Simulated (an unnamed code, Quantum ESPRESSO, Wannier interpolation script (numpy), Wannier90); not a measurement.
# Berry curvature and Hall response of Fe3Ge, part 4 of 4

Wanted: a Wannier model of Fe3Ge with spin–orbit coupling, checked against the run, and its Hall response.

Quantum ESPRESSO and Wannier90; PBEsol, plane waves, spinors with spin–orbit coupling; Wannier interpolation.

So far. Step 9 (Berry-phase sums): On the meshes from coarse to fine the spin Hall component z:xy at 100 K reads 38, 53 and 57 (hbar/e) S/cm. The last step changes it by about 7 %.

## (10) Spin Hall conductivity by postw90

Level of this step: PBEsol plane-wave DFT on spinors with spin-orbit coupling, PseudoDojo norm-conserving fully relativistic potentials; Wannier interpolation, rigid bands, intrinsic parts; majority spin along the axis (Wannier90).

postw90 gives one component by its own formula, as a check of size and sign.

Input file w.win:

```
(the same file with)
berry = true
berry_task = shc
shc_method = qiao
berry_kmesh = 12 12 12
shc_alpha = 1
shc_beta = 2
shc_gamma = 3
kubo_adpt_smr = false
kubo_smr_fixed_en_width = 0.02
fermi_energy_min = 17.5261
fermi_energy_max = 19.5261
fermi_energy_step = 0.1
```

On the command line:

```console
OMP_NUM_THREADS=1 mpirun -n 4 postw90.x w > shc.out
```

Log:

```text
[excerpt: banners, tables of k-points and intermediate centres left out]
                                    SYSTEM
                                    ------
                              Lattice Vectors (Ang)
                    a_1     0.000000   2.875585   2.875585
                    a_2     2.875585   0.000000   2.875585
                    a_3     2.875585   2.875585   0.000000
                   Unit Cell Volume:      47.55638  (Ang^3)
                        Reciprocal-Space Vectors (Ang^-1)
                    b_1    -1.092505   1.092505   1.092505
                    b_2     1.092505  -1.092505   1.092505
                    b_3     1.092505   1.092505  -1.092505
 *----------------------------------------------------------------------------*
 |   Site       Fractional Coordinate          Cartesian Coordinate (Ang)     |
 +----------------------------------------------------------------------------+
 | fe   1   0.50000   0.50000   0.50000   |    2.87559   2.87559   2.87559    |
 | fe   2   0.25000   0.25000   0.25000   |    1.43779   1.43779   1.43779    |
 | fe   3   0.75000   0.75000   0.75000   |    4.31338   4.31338   4.31338    |
 | ge   1   0.00000   0.00000   0.00000   |    0.00000   0.00000   0.00000    |
 *----------------------------------------------------------------------------*
 *-------------------------------- POSTW90 -----------------------------------*
 |  Number of Wannier Functions               :                62             |
 |  Number of electrons per state             :                 1             |
 |  Scissor shift applied to conduction bands :             0.000             |
 |  Number of valence bands                   :       not defined             |
 |  Fermi energy     :      21 steps from   17.526 to   19.526 eV             |
[... cut ...]
 | Completeness relation is fully satisfied [Eq. (B1), PRB 56, 12847 (1997)]  |
 +----------------------------------------------------------------------------+
 |                  b_k Vectors (Ang^-1) and Weights (Ang^2)                  |
 |                  ----------------------------------------                  |
 |            No.         b_k(x)      b_k(y)      b_k(z)        w_b           |
 |            ---        --------------------------------     --------        |
 +----------------------------------------------------------------------------+
 |                           b_k Directions (Ang^-1)                          |
 |                           -----------------------                          |
 |            No.           x           y           z                         |
 |            ---        --------------------------------                     |
 +----------------------------------------------------------------------------+
 Reading restart information from file w.chk :
 written on   at 20:21:28 ... done
 Reading overlaps from w.mmn in get_AA_R
 Computed and read Wannier centres different. This can happen for guiding_centres=T
 Reading spin matrices from w.spn in get_SS_R : Created
 Reading spin matrices from w.spn in get_SHC_R : Created
 Reading overlaps from w.mmn in get_SHC_R
 Properties calculated in module  b e r r y
   * Spin Hall Conductivity
     Qiao's SHC (Phys.Rev.B 98.214402)
     Fermi energy scan
 Calculation started
 Interpolation grid: 12 12 12
 Using fixed smearing
       fixed smearing width    0.020 eV
 Output data files related to Spin Hall conductivity:
   * w-shc-fermiscan.dat
 All done: postw90 exiting
```

Hardware: 4 MPI ranks of Arm Neoverse N1, shared host.

T = 0 K, mesh [12, 12, 12]. Spin Hall conductivity, z:xy against shift of the Fermi energy, zero at the Fermi energy typed for the model:

| shift of the Fermi energy (eV) | spin Hall conductivity, z:xy ((hbar/e) S/cm) |
| --- | --- |
| -1.000 | -113 |
| -0.900 | -11.3 |
| -0.800 | -420 |
| -0.700 | 146 |
| -0.600 | 1008 |
| -0.500 | -4.5 |
| -0.400 | -160 |
| -0.300 | -766 |
| -0.200 | -191 |
| -0.100 | 136 |
| 0.000 | -58.4 |
| 0.100 | -71.7 |
| 0.200 | 20.2 |
| 0.300 | 31.2 |
| 0.400 | 49.5 |
| 0.500 | 122 |
| 0.600 | 32.8 |
| 0.700 | 22.8 |
| 0.800 | -2.8 |
| 0.900 | -280 |
| 1.000 | -2297 |

The scan is centred on the Fermi energy typed for the model. At zero temperature and on this coarse mesh it is a rough check: at zero shift it gives -58.4, and the dense sum at 100 K gave 56.7 for this component, at a Fermi energy moved by +24 meV.

## (11) Outcome

| Quantity | Value |
| --- | --- |
| state | ferromagnetic |
| anomalous Hall conductivity at 100 K (yz, zx, xy) | 0, 0, -426 S/cm |
| anomalous Nernst conductivity at 100 K | 0, 0, 0.43 A/(m K), in doubt |
| spin Hall conductivity z:xy (spin:current,field) at 100 K | 57 (hbar/e) S/cm |
| Wannier functions | 62, miss along the path 9.2 meV r.m.s. near the Fermi energy |

What this shows: At 100 K the intrinsic Hall conductivity along the spin axis is -426 S/cm (in doubt, see below). The spin Hall conductivity z:xy is 57 (hbar/e) S/cm (in doubt, see below). In doubt: the Hall value (not converged in the mesh), the Nernst value (on a common mesh the model from a second program gives 0.134 against 0.429 for one component) and the spin Hall value (on the coarsest mesh the averaging over the point group removed a part that isn't small against it). A shift of the Fermi energy by ±0.1 eV moves the largest component between -426 and -266 S/cm. The curvature is concentrated in small spots (up to 1369 Å² on the map), which is why the sums need dense meshes. The search found 4 touching points with a Chern number within 0.2 eV of the Fermi energy; their charges sum to +0. In the results only the spin Hall component with the spin along the moments is given; where spin–orbit splittings are small, it also hangs on the damping of close pairs (0.02 eV here). Only the intrinsic part is computed; wherever there are carriers, scattering adds side-jump and skew parts of either sign. The typed magnetic state was kept; it was not shown to be the lowest, and a real sample may order otherwise. The cell comes from a database of computed structures and need not be a phase that has been made.

[Logs and program files are shortened in this print: banners, set-up blocks, solver, clock and traceback lines can be left out without a mark of their own.]

[Logs are printed without paths, hosts, clocks, repeated set-up lines and the standing remarks that a program may print on its own settings, such as how far it seeks lower states.]

[Hosts, paths, dates, database ids (printed as entryN), source tags and the programs' standing remarks are cut or masked in the printed files.]

[Where a cell is said to come from a database of computed structures, the database is the Materials Project.]

[Lattice constants of own cells that a recipe calls measured were typed without a cited source.]

[This study's Quantum ESPRESSO runs used version 7.5.]
